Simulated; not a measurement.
## Carriers in CdS

How do electrons and holes move in CdS? Find the band edges, their curvature and the transport coefficients against doping.

Method: DFT LDA, scalar-relativistic, plane waves, PAW; PAW set soft_1.

Report form: the programs' logs are mostly left out.

## Step 1: Set-up

Symmetry: F-43m, No. 216, cubic system. The conventional cell has a = 5.833 Å, b = 5.833 Å, c = 5.833 Å, α = 90.00°, β = 90.00°, γ = 90.00°. Nearest to Cd lie 4 S at 2.53 Å. Nearest to S lie 4 Cd at 2.53 Å. Farther neighbours and most contacts between anions are not listed.

## Step 2: A first look on a coarse mesh

A coarse mesh with broad smearing shows cheaply whether there is a gap and how far the cell is from rest. The later settings follow from it.

File input.yaml:

```yaml
crystal:
  lattice:
    - [0.0, 2.9165, 2.9165]
    - [2.9165, 0.0, 2.9165]
    - [2.9165, 2.9165, 0.0]
  atoms:
    - { symbol: Cd, position: [0.0, 0.0, 0.0] }
    - { symbol: S, position: [0.75, 0.75, 0.75] }
kpoints:
  mp_grid: { grid: [6, 6, 6] }
hamiltonian:
  xc: lda
  pseudopotentials: { kind: paw, paw: { folder: soft_1 }, xc_functional: pbe }
scf:
  occupations: { method: gaussian, width: 0.1 }
output:
  forces: true
  stress: true
  eigenvalues: true
```

The run is started by

```sh
dft run input.yaml --threads 4 --pin off --max-ram 10240MiB --backend cpu --events-out ev --progress --plain --runs-dir out
```

The job ended after 1.1 s (4 threads of Arm Neoverse V1, shared host; peak memory 0.28 GiB; 2.1 s of CPU time).

Numbers from this step:

| Quantity | Value |
| --- | --- |
| free energy | -8988.6838 eV |
| pressure | -2.439 GPa |
| energy per atom | -4494.3419 eV |
| volume per atom | 24.81 Å³/atom |
| VBM k | 0, 0, 0 |
| CBM k | 0, 0, 0 |
| gap on the ground-state mesh | 0.8622 eV |
| direct gap on the ground-state mesh | 0.8622 eV |

The cell starts stretched (-2.4 GPa), and the mesh shows a gap of 0.86 eV.

## Step 3: Relaxation

Gaps and masses hang on the geometry, which is therefore relaxed at this level first.

input.yaml, the sections that differ from step 2:

```yaml
kpoints:
  mp_grid: { grid: [8, 8, 8] }
scf:
  occupations: { method: gaussian, width: 0.02 }
output:
  forces: true
  stress: true
  eigenvalues: true
  write_density: true
  write_potential: true
  elf: true
  volumetric_format: npy
relax:
  adjacent_minimum: "off"
  f_tol: 0.005
  max_steps: 80
  cell: { stress_tol: 0.05 }
# crystal, hamiltonian: as in step 2
```

Wall time 2.4 s (4 threads); peak memory 0.33 GiB.

Relaxation path:

```csv
step,energy less that of the first step (eV),largest force component (eV/Å),pressure (GPa),volume (Å³)
1,0.0000,0.0000,-2.45,49.62
2,-0.0155,0.0000,0.00,47.70
3*,-0.0152,0.0000,0.00,47.70
```

Relaxation steps marked * repeat the geometry before them on a plane-wave basis chosen anew for their cell, so energy and pressure can jump there.

Forces are held to the 24 operations that the run works with; a distortion that breaks them can't arise in this run.

```
conventional cell, symmetrised  before  after  change
                         a (Å)   5.833  5.757  -1.3 %
                         b (Å)   5.833  5.757  -1.3 %
                         c (Å)   5.833  5.757  -1.3 %
              volume (Å³/atom)   24.81  23.85  -3.9 %
```

Final coordinates:

```xyz
2
Lattice="0.0000 2.8784 2.8784 2.8784 0.0000 2.8784 2.8784 2.8784 0.0000" Properties=species:S:1:pos:R:3 pbc="T T T"
Cd    0.0000    0.0000    0.0000
S     4.3177    4.3177    4.3177
```

Numbers from this step:

```yaml
free_energy: -8988.7018 eV
pressure: 0.002181 GPa
energy_per_atom: -4494.3509 eV
volume_per_atom: 23.85 Å³/atom
gap_on_the_ground_state_mesh: 0.9467 eV
direct_gap_on_the_ground_state_mesh: 0.9467 eV
```

Electrostatic potential energy in the ac plane of a cell with a along [110], b along [-110] and c along [001] of the cube at fractional y = 0.000, with atoms of Cd and S within 0.2 Å of it. With pseudopotentials it is smooth inside the atoms' cores, unlike the true potential.

Ten even steps from '_' (-32 eV) to '@' (13 eV), each cell a mean:
```
..::==%%@@@@@@@@%%==::....--**@@@@@@@@@@**--..
--==**%%@@@@@@@@%%**==----++##@@@@@@@@@@##++--
**##%%@@@@@@@@@@@@%%##****%%@@@@@@@@@@@@@@%%**
@@@@@@@@@@@@@@@@@@@@@@@@@@@@@@@@@@@@@@@@@@@@@@
@@@@@@@@@@@@@@@@@@@@@@@@@@@@@@@@@@@@@@@@@@@@@@
@@@@@@@@@@@@@@@@@@@@@@@@@@@@@@@@@@@@@@@@@@@@@@
@@@@@@@@@@@@@@@@@@@@@@@@@@@@@@@@@@@@@@@@@@@@@@
@@@@@@@@@@@@@@@@@@@@@@@@@@@@@@@@@@@@@@@@@@@@@@
@@@@@@@@@@@@@@@@@@@@@@@@@@@@@@@@@@%%@@@@@@@@@@
@@@@@@@@##++++##@@@@@@@@@@@@@@%%**++**%%@@@@@@
@@@@@@##::____::##@@@@@@@@@@%%++______++%%@@@@
@@@@@@**__....__**@@@@@@@@@@%%--__..__--%%@@@@
%%%%%%**..____..**%%%%%%%%%%%%--______--%%%%%%
==++####++....++####++====**%%**--..--**%%**==
::--++%%%%####%%%%++--::::==##%%%%##%%%%##==::
__::==##@@@@@@@@##==::__..--**%%@@@@@@%%**--..
```
Columns run along a (8.1 Å; values clipped at the 3rd and 97th percentile), rows up along c (5.8 Å), edges of the conventional cell, whose origin can differ from the input's. Atoms in or near the plane, at fractional coordinates: Cd at (0.50, 0.00), Cd at (0.00, 0.00), S at (0.75, 0.25), S at (0.25, 0.25).

Valence density in the ac plane of a cell with a along [110], b along [-110] and c along [001] of the cube at fractional y = 0.000, with atoms of Cd and S within 0.2 Å of it. It is the smooth field of the valence electrons, not physical close to the nuclei.

Ten steps, logarithmic in the rise over the least value, from '_' (0 e/Å³) to '@' (23 e/Å³), each cell a mean:
```
@@##==..________..==##@@%%**::..______..::**%%
**++::..________..::++****==..__________..==**
--::..____________..::--::..______________..::
..____________________..______________________
______________________________________________
______________________________________________
______________________________________________
______________________________________________
________........______________..........______
______..::----::..__________..::::--::::..____
____..::--------::..________..----------..____
____..::--::::--::..______..::----..----::..__
......------------..........::----::----::....
==--::::--------::::--====::::----------::::==
%%**--::::::::::::--**%%##++::::::::::::::++##
@@%%++..........::++%%@@@@**--..........--**@@
```
Columns run along a (8.1 Å), rows up along c (5.8 Å), edges of the conventional cell, whose origin can differ from the input's. Atoms in or near the plane, at fractional coordinates: Cd at (0.50, 0.00), Cd at (0.00, 0.00), S at (0.75, 0.25), S at (0.25, 0.25).

ELF in the ac plane of a cell with a along [110], b along [-110] and c along [001] of the cube at fractional y = 0.000, with atoms of Cd and S within 0.2 Å of it. It is the smooth field of the valence electrons, not physical close to the nuclei.

Ten even steps from '_' (0.01) to '@' (0.90), each cell a mean:
```
%%++--::..::::..::--++%%##==::....::....::==##
==--::....____....::--====--::..______..::--==
::::....________....::::::::..__________..::::
......____________..........______________....
______________________________________________
______________________________________________
__________....____________________..__________
______..::----::..____________::------::______
____..==**####**==..________--++######++--____
__..==##%%@@@@%%##==..____::++%%%%@@%%%%++::__
__::**%%%%++++%%%%++::__..==##%%##++##%%##--..
..::**@@**....**@@**::....==%%%%--__--%%%%==..
..::++%%##::--%%%%==::....--##@@++::++@@##::..
--::::**@@%%%%@@**::::----::==%%%%##%%%%==::--
**==::--##%%%%##--::==**++--::++%%%%%%++::--++
@@**--::--++++--::--**@@%%==::::++**++::::==%%
```
Columns run along a (8.1 Å), rows up along c (5.8 Å), edges of the conventional cell, whose origin can differ from the input's. Atoms in or near the plane, at fractional coordinates: Cd at (0.50, 0.00), Cd at (0.00, 0.00), S at (0.75, 0.25), S at (0.25, 0.25).

## Step 4: Tighter thresholds

The runs that follow take small differences, which need a base closer to rest than an ordinary relaxation gives.

input.yaml, the sections that differ from step 3:

```yaml
crystal:
  lattice:
    - [0.0, 2.8784341537, 2.8784341537]
    - [2.8784341537, 0.0, 2.8784341537]
    - [2.8784341537, 2.8784341537, 0.0]
  atoms:
    - { symbol: Cd, position: [0.0, 0.0, 0.0] }
    - { symbol: S, position: [0.75, 0.75, 0.75] }
scf:
  occupations: { method: fixed }
output:
  forces: true
  stress: true
  eigenvalues: true
relax:
  adjacent_minimum: "off"
  f_tol: 0.001
  max_steps: 60
  cell: { stress_tol: 0.01 }
# kpoints, hamiltonian: as in step 3
```

Wall time 1.6 s (4 threads); peak memory 0.32 GiB; 5.6 s of CPU time.

Little changed from the start: no atom moved by 0.005 Å and no cell edge by 0.1 %.

This step gave:

- pressure: 0.002184 GPa

## Step 5: Band mesh and path

Transport needs the bands over the whole zone. They are solved at fixed density on 16×16×16 points, with empty bands.

input.yaml, the sections that differ from step 4:

```yaml
kpoints:
  mp_grid: { grid: [8, 8, 8] }
  band_path:
    path:
      - [[0.0, 0.0, 0.0], [-0.5, -0.5, 0.0], [-0.375, -0.375, 0.25]]
      - [[-0.375, 0.0, 0.375], [0.0, 0.0, 0.0], [0.0, 0.0, 0.5], [-0.5, -0.25, 0.25], [-0.5, -0.5, 0.0]]
    npoints: 8
scf:
  occupations: { method: gaussian, width: 0.01 }
  n_extra_bands: 8
output:
  eigenvalues: true
  boltztrap: { nscf_kmesh: [16, 16, 16] }
checkpoint:
  read: start.run
  write: ck
  compress: false
  write_wavefunctions: false
  write_every: 100000
# crystal, hamiltonian: as in step 4
# relax: removed
```

Run time: 3.5 s. Hardware: 4 threads; peak memory 0.33 GiB.

This step gave:

* gap on the ground-state mesh: 0.9468 eV
* direct gap on the ground-state mesh: 0.9468 eV

The electronic bands at the labelled points (eV, zero at the Fermi level of the run; v1 is the highest filled band, c1 the lowest empty one):

| point | v3 | v2 | v1 | c1 | c2 |
| --- | --- | --- | --- | --- | --- |
| Γ | -0.47 | -0.47 | -0.47 | 0.47 | 5.85 |
| halfway | -2.93 | -1.60 | -1.60 | 2.98 | 4.12 |
| X | -4.71 | -2.54 | -2.54 | 2.77 | 3.72 |
| halfway | -4.70 | -2.84 | -2.43 | 3.09 | 4.05 |
| U | -4.71 | -3.25 | -2.15 | 3.53 | 4.88 |
| jump to K | -4.71 | -3.25 | -2.15 | 3.53 | 4.88 |
| halfway | -3.41 | -1.98 | -0.94 | 3.03 | 5.44 |
| Γ | -0.47 | -0.47 | -0.47 | 0.47 | 5.85 |
| halfway | -3.14 | -0.91 | -0.91 | 2.15 | 5.62 |
| L | -5.24 | -1.30 | -1.30 | 2.34 | 6.35 |
| halfway | -4.92 | -2.59 | -1.82 | 3.80 | 5.11 |
| W | -4.68 | -2.99 | -2.86 | 4.75 | 4.95 |
| halfway | -4.69 | -2.77 | -2.70 | 3.52 | 4.25 |
| X | -4.71 | -2.54 | -2.54 | 2.77 | 3.72 |

The path shows a direct gap of 0.95 eV (valence top at Γ, conduction bottom at Γ).

## Step 6: Effective masses

The curvature is taken from levels at small steps around each extremum, in 13 directions and at two step lengths.

input.yaml, the sections that differ from step 5:

```yaml
kpoints:
  mp_grid: { grid: [8, 8, 8] }
output:
  eigenvalues: true
  eigenstates:
    kpoints:
      - [0.0, 0.0, 0.0]
      - [0.0, 0.003664936, 0.003664936]
      - [0.003664936, 0.0, 0.003664936]
      - [0.003664936, 0.003664936, 0.0]
      - [0.002591501, 0.002591501, 0.005183002]
      - [-0.002591501, 0.002591501, 0.0]
      - [0.002591501, 0.005183002, 0.002591501]
      - [-0.002591501, 0.0, 0.002591501]
      [... 98 more points cut here ...]
# crystal, hamiltonian, scf, checkpoint: as in step 5
```

Run time: 2.5 s. Hardware: 4 threads; peak memory 0.31 GiB.

Numbers from this step:

```yaml
gap: 0.9468 eV
least_direct_gap_at_the_extrema: 0.9468 eV
```

Principal masses from central differences at 0.008 and 0.03 1/Å; none where several bands meet, where no mass tensor could be fitted or where the gap at the point is too small for a parabola. Band extrema:

```
      band  point  k1  k2  k3  valleys in the zone  degeneracy  E - E_VBM (eV)  direct gap there (eV)  m1 (m_e)  m2 (m_e)  m3 (m_e)  DOS mass of one valley (m_e)  conductivity mass (m_e)  non-parabolicity (1/eV)
conduction      Γ   0   0   0                    1           1          0.9468                 0.9468     0.105     0.105     0.105                         0.105                    0.105                        1
   valence      Γ   0   0   0                    1           3               0                 0.9468         -         -         -                             -                        -                        -
```

Cartesian directions of the cell. Directional masses, by row:

```csv
band,point,branch from the edge,offset from the edge (eV),m along 100 (m_e),m along 010 (m_e),m along 001 (m_e),m along 110 (m_e),m along 101 (m_e),m along 011 (m_e),m along 111 (m_e)
conduction,Γ,1,0,0.105,0.105,0.105,0.105,0.105,0.105,0.105
valence,Γ,1,0,0.708,0.708,0.708,3.1,3.1,3.1,1.46
valence,Γ,2,0,0.708,0.708,0.708,0.707,0.707,0.707,1.46
valence,Γ,3,0,0.11,0.11,0.11,0.0983,0.0983,0.0983,0.0949
```

The band alignment (eV, zero at the valence-band maximum):

```
              energy (eV)
conduction Γ         0.95
   valence Γ         0.00
   valence Γ         0.00
   valence Γ         0.00
```

The refined gap is 0.947 eV, within a few meV of the value on the ground-state mesh. The valence top is threefold here, which spin–orbit coupling would split.

(Continued in part 2 of 2.)

[Launcher and loader lines and one remark on files are left out of these logs.]

[Logs are printed without paths, hosts, clocks, repeated set-up lines and the standing remarks that a program may print on its own settings, such as how far it seeks lower states.]

[Hosts, paths, dates, database ids (printed as entryN), source tags and the programs' standing remarks are cut or masked in the printed files.]
